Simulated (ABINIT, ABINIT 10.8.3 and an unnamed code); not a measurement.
## CsHgF3 (Pm-3m): one GW calculation in two programs

Wanted: a cross-check of GW on CsHgF3 (Pm-3m) between programs and kinds of potentials.

Program: ABINIT 10.8.3 and the unnamed code. Level of theory: LDA and many-body steps on it, plane waves. Results are calculated unless marked as measured.

Report form: the programs' logs are mostly left out.

### Step 1. The starting structure

It takes space group Pm-3m (No. 221, cubic). The conventional cell has a = 4.570 Å, b = 4.570 Å, c = 4.570 Å, α = 90.00°, β = 90.00°, γ = 90.00°. Nearest to Cs lie 12 F at 3.23 Å. Hg has 6 F at 2.29 Å nearest. F has 2 Hg at 2.29 Å and 4 Cs at 3.23 Å nearest. Farther neighbours and most contacts between anions are not listed.

The cell and positions come from the Crystallography Open Database and are kept as given unless a step says otherwise. Spin-orbit coupling is left out unless a step names it.

### Step 2. Empty states on the mesh, 2×2×2 mesh, 105 bands

This step: ABINIT 10.8.3; DFT, LDA, plane waves, norm-conserving pseudopotentials.

The sums over transitions need many empty states on a uniform mesh; this step solves for them.

run.abi

```
acell 3*1.0 Angstrom
rprim 
  4.570000000000 0.000000000000 0.000000000000
  0.000000000000 4.570000000000 0.000000000000
  0.000000000000 0.000000000000 4.570000000000
ntypat 3
znucl 55 80 9
natom 5
typat 1 2 3 3 3
xred 
  0.000000000000 0.000000000000 0.000000000000
  0.500000000000 0.500000000000 0.500000000000
  0.000000000000 0.500000000000 0.500000000000
  0.500000000000 0.000000000000 0.500000000000
  0.500000000000 0.500000000000 0.000000000000
pp_dirpath "pseudos"
pseudos "Cs.upf, Hg.upf, F.upf"
ecut 36
ngkpt 2 2 2
nshiftk 1
shiftk 0 0 0
kptopt 1
chksymbreak 0
irdden 1
istwfk *1
nband 105
prtvol 0
optdriver 6
gwr_task "HDIAGO"
paral_kgb 0
occopt 1
indata_prefix "in"
outdata_prefix "out"
tmpdata_prefix "tmp"
```

Launch:

```sh
OMP_NUM_THREADS=1 mpirun -n 56 abinit run.abi > log
```

Numbers from this step:

| Item | Value |
| --- | --- |
| gap | 0.4452 eV |
| k of the valence top | 0.5, 0.5, 0.5 |
| k of the conduction bottom | 0, 0, 0 |
| least direct gap | 2.582 eV |
| k points computed | 4 |
| lowest point of the top converged band, above the valence top | 40.88 eV |

On this mesh the gap is 0.445 eV.

The density comes from a self-consistent run that is not shown.

### Step 3. Screening, 2×2×2 mesh, 97 bands, screening to 122.5 eV

The RPA dielectric matrix is built and inverted for each q.

This step: RPA screening on LDA, plane waves, norm-conserving pseudopotentials.

run.abi: that of step 2 with these lines changed.

```diff
@@ -23,10 +23,12 @@
 chksymbreak 0
-irdden 1
 istwfk *1
-nband 105
-prtvol 0
-optdriver 6
-gwr_task "HDIAGO"
-paral_kgb 0
 occopt 1
+irdwfk 1
+optdriver 3
+nband 97
+ecuteps 4.5
+inclvkb 2
+awtr 1
+symchi 1
+fftalg 112
 indata_prefix "in"
```

Numbers from this step:

```
ε∞ with local fields, on this mesh, along the program's q direction : 3.356
the same without local fields                                       : 3.618
plasma frequency                                                    : 26.88 eV
plane waves in the screening matrix                                 : 305
```

Local fields lower ε∞ by 7 %. On a Γ-centred mesh this coarse the value itself is usually too large, while a short band sum pulls it down.

### Step 4. ABINIT, norm-conserving, Godby-Needs plasmon pole

The self-energy is evaluated for the states that the input lists, and the levels follow from it, in one-shot runs by the linearised quasiparticle equation.

This step: G0W0 on LDA, plane waves, norm-conserving pseudopotentials.

run.abi: that of step 3 with these lines changed.

```diff
@@ -26,9 +26,18 @@
 irdwfk 1
-optdriver 3
+optdriver 4
 nband 97
+gwcalctyp 0
+ecutsigx 36
+symsigma 1
+nkptgw 2
+kptgw 
+  0.5000000000 0.5000000000 0.0000000000
+  0.0000000000 0.0000000000 0.0000000000
+bdgw 
+  23 27
+  23 28
 ecuteps 4.5
-inclvkb 2
-awtr 1
-symchi 1
-fftalg 112
+irdscr 1
+ppmodel 1
+fftgw 11
 indata_prefix "in"
```

Numbers from this step:

* G0W0 gap on the points computed: 2.303 eV
* starting gap on the mesh: 0.4452 eV
* k of the valence top: 0.5, 0.5, 0
* k of the conduction bottom: 0, 0, 0
* Z at the valence top: 0.791
* Z at the conduction bottom: 0.842
* least direct G0W0 gap on the computed points: 5.074 eV

The gap on the mesh goes from 0.45 eV to 2.30 eV, a correction of +1.86 eV.

### Step 5. The unnamed code, norm-conserving, Godby-Needs plasmon pole

This step: unnamed code; G0W0 on LDA, plane waves, norm-conserving pseudopotentials.

G0W0 replaces the xc potential by the self-energy, built once from these orbitals. Only a window of levels is corrected, while the sums run over the empty bands that the input names.

input.yaml

```yaml
crystal:
  lattice:
    - [4.57, 0.0, 0.0]
    - [0.0, 4.57, 0.0]
    - [0.0, 0.0, 4.57]
  atoms:
    - { symbol: Cs, position: [0.0, 0.0, 0.0] }
    - { symbol: Hg, position: [0.5, 0.5, 0.5] }
    - { symbol: F, position: [0.0, 0.5, 0.5] }
    - { symbol: F, position: [0.5, 0.0, 0.5] }
    - { symbol: F, position: [0.5, 0.5, 0.0] }
kpoints:
  mp_grid: { grid: [2, 2, 2] }
hamiltonian:
  xc: lda
  pseudopotentials: { kind: nc, accuracy: standard }
scf:
  occupations: { method: fixed }
gw:
  n_empty_bands: 72
  ecut_chi: 122.45
  qp_bands: [v2, c2]
  qp_kpoints: [[0.5, 0.5, 0.0], [0.0, 0.0, 0.0]]
  screening: { model: godby_needs }
  pair_densities: pseudo
  plasmon_pole_fit_frequency: 26.8762
basis:
  ecutwfc: 979.61
```

Launch:

```sh
dft run input.yaml --threads 56 --pin off --max-ram 73728MiB --backend cpu --events-out ev --progress --plain --runs-dir out
```

Elapsed: 1.8 s, on 56 threads; peak memory 0.63 GiB; 50 s of CPU time.

Numbers from this step:

* G0W0 gap on the points computed: 2.365 eV
* starting gap on the mesh: 0.4529 eV
* Z at the valence top: 0.7842
* Z at the conduction bottom: 0.8347
* k of the valence top: 0, -0.5, -0.5
* k of the conduction bottom: 0, 0, 0
* gap by the linearised equation: 2.375 eV

Against G0W0 in ABINIT (2×2×2 mesh, 97 bands, screening to 122.5 eV, Godby-Needs plasmon pole), the gap moves by +0.062 eV.

### Step 6. Side by side

Times are wall times on the hardware named with each run, good to a factor of about two.

| run | mesh | bands | screening cutoff (eV) | DFT gap (eV) | gap on the mesh (eV) | direct (eV) | ε∞ used | time |
| --- | --- | --- | --- | --- | --- | --- | --- | --- |
| ABINIT, norm-conserving, Godby-Needs plasmon pole | 2×2×2 | 97 | 122.5 | 0.445 | 2.303 | 5.074 | 3.36 | - |
| unnamed code, norm-conserving, Godby-Needs plasmon pole | 2×2×2 | 97 | 122.45 | 0.453 | 2.365 | - | 3.38 | 1.8 s |

### Step 7. What came out

* ABINIT, norm-conserving, Godby-Needs plasmon pole: 2.303 eV
* the unnamed code, norm-conserving, Godby-Needs plasmon pole: 2.365 eV
* known limits: not at the basis limit; d shell near the gap, gap tends to lie low; no spin-orbit coupling; coarse k mesh

What this shows: unnamed code, norm-conserving, Godby-Needs plasmon pole lies +0.062 eV from ABINIT, norm-conserving, Godby-Needs plasmon pole; the starts differ by +0.008 eV and the shifts by +0.055 eV. The unnamed code solves the quasiparticle equation for its root while ABINIT linearises it; linearised, the unnamed code gives 2.375 eV, +0.072 eV from ABINIT. The unnamed code builds its density on the GW mesh itself and its time holds the whole chain; ABINIT read a density from a denser mesh. Bands and cutoff are finite, so the gap is not at the basis limit. The miss can reach some tenths of an eV and take either sign; the mesh is an error of its own. In the G0W0 runs levels were corrected at 2 k points alone, so a gap called «on the mesh» is the least over those, and an edge elsewhere would be missed. The 2×2×2 mesh is coarse for this cell (its supercell is 9 Å along the shortest edge). The RPA ε∞ on it, from the LDA start, is 3.38; such meshes misread the long-range screening, most where the gap is narrow. This is the ideal cubic cell; many perovskites, halides above all, are cubic only on average, and local tilts or off-centring can widen the gap. A d shell, filled or nearly so, lies near the gap. One-shot GW converges very slowly in bands there, not always from below, and on a semilocal start the gap tends to come out low; starts rich in exact exchange can overshoot instead. The many-body steps are scalar-relativistic: spin-orbit coupling is not in them.

[Paths, hosts, dates, memory and timing lines, banners, echoed tables and standing remarks are left out of the program output.]

[Logs are printed without paths, hosts, clocks, repeated set-up lines and the standing remarks that a program may print on its own settings, such as how far it seeks lower states.]

[Runs of the session that timed out or met a known fault of the program may be left out.]

[Hosts, paths, dates, database ids (printed as entryN), source tags and the programs' standing remarks are cut or masked in the printed files.]

[G0W0 gaps are taken among the corrected bands and points alone; a level outside them can change the order at an edge.]

[Where the unnamed code stands beside ABINIT at settings called matched, ABINIT's density can come from a denser mesh and the files from another edition; pairs whose starting gaps differed by over 0.03 eV were left out, so agreement reads better than it is.]
